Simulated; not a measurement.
**Optical response of a layer of TiSeO (model structure)**

Aim: how much light one layer of TiSeO (model structure) absorbs, and at which energies. The cell was made here by substitution or stacking, whether or not such a phase is known.

Main program and level: unnamed code; DFT, PBE, plane-wave PAW, default files, scalar-relativistic, independent-particle optical response without local fields.

Most raw output is cut from this account.

### Step 1. Set-up

The cell holds 3 atoms: 1 Se, 1 Ti and 1 O. Cell: a = 3.170 Å, b = 3.170 Å, c = 29.108 Å, α = 90.0°, β = 90.0°, γ = 120.0°. All S replaced by O in a single layer of TiSeS. Vacuum lies along c. The height across the vacuum is the one that the program set for its solve, not the one typed.

### Step 2. Relaxation

The structure was built or cut out here, so it is relaxed before any spectrum is computed.

This step: DFT, PBE, plane-wave PAW, default files, scalar-relativistic, relaxation.

File input.yaml:

```yaml
crystal:
  lattice:
    - [3.17024667, 0.0, 0.0]
    - [-1.58512333, 2.74551415, 0.0]
    - [0.0, 0.0, 18.92030911]
  atoms:
    - { symbol: Se, position: [0.66666667, 0.33333333, 0.57013807] }
    - { symbol: Ti, position: [0.0, 0.0, 0.49375367] }
    - { symbol: O, position: [0.33333333, 0.66666667, 0.42986193] }
  periodic: [true, true, false]
kpoints:
  mp_grid: { grid: [10, 10, 1] }
scf:
  occupations: { method: fermi_dirac, width: 0.05 }
hamiltonian:
  xc: pbe
  pseudopotentials: { kind: paw }
output:
  forces: true
  stress: true
relax:
  f_tol: 0.02
  max_steps: 50
  cell: {}
```

Command:

```console
dft run input.yaml --threads 4 --pin off --max-ram 8192MiB --backend cpu --events-out ev --progress --plain --runs-dir out
```

The job ended after 15 s (4 threads of Intel Xeon Platinum 8488C (Sapphire Rapids), shared host; peak memory 0.65 GiB).

With the open boundary the program solves in a cell lengthened to 29.1 Å along the normal; volumes below are of that cell.

Relaxation path:

```
step  energy less that of the first step (eV)  largest force component (eV/Å)  volume (Å³)
   1                                   0.0000                          8.1864       253.36
   2                                  -1.5458                          2.0164       260.14
   3                                  -1.6409                          0.2363       258.12
   4                                  -1.6489                          0.0468       261.80
   5                                  -1.6489                          0.0066       262.45
  6*                                  -1.6522                          0.0060       262.45
   7                                  -1.6522                          0.0005       262.67
  8*                                  -1.6522                          0.0005       262.67
```

Relaxation steps marked * repeat the geometry before them on a plane-wave basis chosen anew for their cell, so energy and pressure can jump there.

The run keeps the 6 symmetry operations that it works with, so distortions that break them were not tested.

```csv
cell as run,before,after,change
a (Å),3.170,3.228,+1.8 %
b (Å),3.170,3.228,+1.8 %
```

The atoms that moved most (Å, along periodic axes as changes of fractional coordinates times the final cell, across vacuum about the mean position):

```
atom     dx     dy      dz  length
 Ti2  0.000  0.000  -0.264   0.264
  O3  0.000  0.000   0.209   0.209
 Se1  0.000  0.000   0.055   0.055
```

The relaxed structure:

```cif
data_structure
_symmetry_space_group_name_H-M 'P 1'
_symmetry_Int_Tables_number 1
_cell_length_a 3.2280
_cell_length_b 3.2280
_cell_length_c 29.1081
_cell_angle_alpha 90.000
_cell_angle_beta 90.000
_cell_angle_gamma 120.000
_cell_volume 262.67
loop_
_atom_site_label
_atom_site_type_symbol
_atom_site_fract_x
_atom_site_fract_y
_atom_site_fract_z
_atom_site_occupancy
Se1 Se 0.66667 0.33333 0.37248 1
Ti2 Ti 0.00000 0.00000 0.31187 1
O3 O 0.33333 0.66667 0.28659 1
```

The relaxation ends with a largest force component of 5.1e-4 eV/Å.

### Step 3. Ground state and bands

The self-consistent density comes first; it also tells whether there is a gap, which decides the occupations and the need for a Drude term.

This step: DFT, PBE, plane-wave PAW, default files, scalar-relativistic, ground state.

File input.yaml:

```yaml
crystal:
  lattice:
    - [3.2279797483, -2.9e-09, 0.0]
    - [-1.6139898716, 2.7955124664, 0.0]
    - [0.0, 0.0, 29.1081358591]
  atoms:
    - { symbol: Se, position: [0.6666666667, 0.3333333333, 0.3724790521] }
    - { symbol: Ti, position: [0.0, 0.0, 0.311873066] }
    - { symbol: O, position: [0.3333333333, 0.6666666667, 0.2865888349] }
  periodic: [true, true, false]
kpoints:
  mp_grid: { grid: [9, 9, 1] }
  band_path:
    path:
      - [0.0, 0.0, 0.0]
      - [0.5, 0.0, 0.0]
      - [0.33333333, 0.33333333, 0.0]
      - [0.0, 0.0, 0.0]
    npoints: 20
scf:
  occupations: { method: fermi_dirac, width: 0.05 }
  n_extra_bands: 7
hamiltonian:
  xc: pbe
  pseudopotentials: { kind: paw }
output:
  forces: true
  stress: true
  populations: true
  write_bands: true
  write_density: true
  write_potential: true
  elf: true
  volumetric_format: npy
```

The job ended after 6.1 s (4 threads; peak memory 0.73 GiB).

This run has no spin polarisation, although Ti can carry a moment.

This step gave:

```
free energy                  : -8539.6141 eV
Fermi energy                 : -4.324 eV
electrons                    : 34
symmetry operations          : 6
gap on the path              : 0.1258 eV
least direct gap on the path : 0.5290 eV
```

The gap, 0.13 eV, is so small that the occupations stay smeared, and the carriers that the smearing makes get a Drude term. The cell is left with forces up to 0.01 eV/Å after its relaxation.

The electronic bands at the labelled points (eV, zero at the Fermi level; v1 is the highest filled band, c1 the lowest empty one):

```csv
point,v4,v3,v2,v1,c1,c2,c3,c4
Γ,-6.01,-3.32,-0.01,-0.01,0.52,0.52,0.99,2.96
halfway,-5.46,-3.33,-2.56,-1.16,0.22,1.20,1.31,2.44
M,-5.38,-4.47,-2.98,-1.58,0.42,0.83,1.08,2.77
halfway,-5.28,-4.42,-3.08,-2.62,0.31,0.74,1.40,2.17
K,-5.58,-4.17,-3.63,-3.19,0.26,0.77,1.22,2.01
halfway,-5.32,-3.63,-2.52,-1.81,0.31,0.87,1.60,2.54
Γ,-6.01,-3.32,-0.01,-0.01,0.52,0.52,0.99,2.96
```

Valence density in the ca plane at fractional y = 0.000, with atoms of Ti within 0.2 Å of it. It is the smooth field of the valence electrons, not physical close to the nuclei.

Ten steps, logarithmic in the rise over the least value, from '0' (0.00 × 1e0 e/Å³) to '9' (9.15 × 1e0 e/Å³), each cell a mean:
```
00000000000000001379984221100000000000000000
00000000000000001246653322110000000000000000
00000000000000001233323333210000000000000000
00000000000000012333223344321000000000000000
00000000000000012333223343321000000000000000
00000000000000001234433333210000000000000000
00000000000000001268863222100000000000000000
00000000000000001379984211100000000000000000
```
Atoms in or near the plane, at fractional coordinates: Ti at (0.31, 0.00).

Electrostatic potential energy in the ca plane at fractional y = 0.000, with atoms of Ti within 0.2 Å of it. With pseudopotentials it is smooth inside the atoms' cores, unlike the true potential.

Ten even steps from '0' (-34 eV) to '9' (0 eV), each cell a mean:
```
99999999999999998500004799999999999999999999
99999999999999998731136888999999999999999999
99999999999999999876678777899999999999999999
99999999999999999888888755789999999999999999
99999999999999999887788756799999999999999999
99999999999999999864357878899999999999999999
99999999999999998610015889999999999999999999
99999999999999987400003799999999999999999999
```
Atoms in or near the plane, at fractional coordinates: Ti at (0.31, 0.00).

### Step 4. Spectrum

With the density converged, the vertical transitions are summed over the zone.

This step: DFT, PBE, plane-wave PAW, default files, scalar-relativistic, independent-particle optical response without local fields.

input.yaml, the sections that differ from step 3:

```yaml
kpoints:
  mp_grid: { grid: [12, 12, 1] }
scf:
  occupations: { method: fermi_dirac, width: 0.05 }
output:
  optics:
    e_range: [0, 15]
    de: 0.05
    sigma: 0.1
    drude_damping: 0.1
    nscf_kmesh: { grid: [24, 24, 1] }
    bands: { spectra_wanted_up_to: 15 }
# crystal, hamiltonian: as in step 3
```

Run time: 2 min. Hardware: 4 threads; peak memory 2.3 GiB.

Read-outs, printed or worked out from the files:

| Quantity | Value |
| --- | --- |
| strongest absorbance peak | 5.046 eV |
| peak absorbance | 17.38 % |
| bands summed | 76 |
| spectra valid up to | 23.55 eV |
| program's estimate of the k-sum error in Im epsilon | 0.03 % |
| electrons in the f-sum | 16.39 |

The absorbance of the free sheet, E ∥ x or y has structure finer than the step of the table below, so its rows give means over 0.5 eV, whole bins alone (the curve runs from 0.3 to 15 eV). Peaks (eV: height): 0.70: 8.40, 2.80: 11.5, 5.05: 17.4, 6.65: 10.5, 8.90: 13.7, 9.55: 12.0, 11.25: 8.19.

Table of absorbance of the free sheet, E ∥ x or y by photon energy; means over each step:

```csv
photon energy (eV),"absorbance of the free sheet, E ∥ x or y (%)"
1.0,7.38
1.5,6.13
2.0,6.33
2.5,7.87
3.0,7.05
3.5,4.66
4.0,4.72
4.5,7.05
5.0,12.7
5.5,12.7
6.0,8.93
6.5,8.32
7.0,3.25
7.5,3.42
8.0,8.49
8.5,9.96
9.0,12.0
9.5,11.0
10.0,9.52
10.5,6.81
11.0,6.85
11.5,7.03
12.0,5.68
12.5,5.49
13.0,5.93
13.5,6.00
14.0,5.70
14.5,5.28
```

The Im polarisability per area, E ∥ x or y has structure finer than the step of the table below, so its rows give means over 0.5 eV, whole bins alone (the curve runs from 0.3 to 15 eV). Peaks (eV: height): 0.65: 21.6, 2.80: 7.32, 5.05: 6.62.

Table of Im polarisability per area, E ∥ x or y by photon energy; means over each step:

photon energy (eV), Im polarisability per area, E ∥ x or y (Å) and a bar:
```
      1.0       12.9 ##############################
      1.5        7.0 ###############
      2.0        5.3 ############
      2.5        5.4 ############
      3.0        4.1 #########
      3.5        2.2 ####
      4.0        1.9 ###
      4.5        2.6 #####
      5.0        4.6 ##########
      5.5        4.2 #########
      6.0        2.6 #####
      6.5        2.2 ####
      7.0        0.8 
      7.5        0.7 
      8.0        1.8 ###
      8.5        2.1 ####
      9.0        2.4 ####
      9.5        2.0 ####
     10.0        1.7 ###
     10.5        1.1 #
     11.0        1.1 #
     11.5        1.0 #
     12.0        0.8 
     12.5        0.7 
     13.0        0.8 
     13.5        0.7 
     14.0        0.7 
     14.5        0.6
```

Table of Re polarisability per area, E ∥ x or y by photon energy:

```
photon energy (eV)  Re polarisability per area, E ∥ x or y (Å)
               0.5                                        24.8
               1.0                                        1.89
               1.5                                       0.472
               2.0                                       0.820
               2.5                                        2.14
               3.0                                       -2.39
               3.5                                      -0.306
               4.0                                        1.26
               4.5                                        1.97
               5.0                                        2.69
               5.5                                      -0.483
               6.0                                       -1.80
               6.5                                      -0.525
               7.0                                       -1.13
               7.5                                       0.186
               8.0                                       0.763
               8.5                                     -0.0443
               9.0                                      -0.707
               9.5                                      -0.677
              10.0                                       -1.17
              10.5                                       -1.12
              11.0                                      -0.743
              11.5                                      -0.839
              12.0                                      -0.856
              12.5                                      -0.658
              13.0                                      -0.613
              13.5                                      -0.644
              14.0                                      -0.688
              14.5                                      -0.603
              15.0                                      -0.672
```

### Step 5. Summary of results

```json
{"gap on the path": "0.126 eV", "least direct gap on the path": "0.529 eV", "strongest absorbance peak": "5.05 eV", "peak absorbance": "17.4 %"}
```

At this level (PBE, independent particles) the TiSeO sheet is metallic or nearly so and absorbs 5.3 % of green light at normal incidence. In the base run the highest peak of the absorbance, the carriers’ rise at the lowest energies apart, is 17.4 % of normally incident light, at 5.05 eV (E ∥ x, up to 15 eV). The carriers' damping of 0.1 eV is typed, not computed; it shapes the response at the lowest energies. The run has no spin polarisation; magnetic order or correlation, untested here, could change the spectrum. In the base run the cell is 29.1 Å high, and the in-plane polarisability is (ε − 1) times that height over 4π; a run in another cell uses its own height. The gap is so small that the smearing puts carriers across it; at a true gap they would be absent, and excitons are missing too. The Fermi-Dirac width of 0.05 eV acts as an electron temperature of 580 K in the carriers' term.

[Logs are printed without paths, hosts, clocks, repeated set-up lines and the standing remarks that a program may print on its own settings, such as how far it seeks lower states.]

[Hosts, paths, dates, database ids (printed as entryN), source tags and the programs' standing remarks are cut or masked in the printed files.]
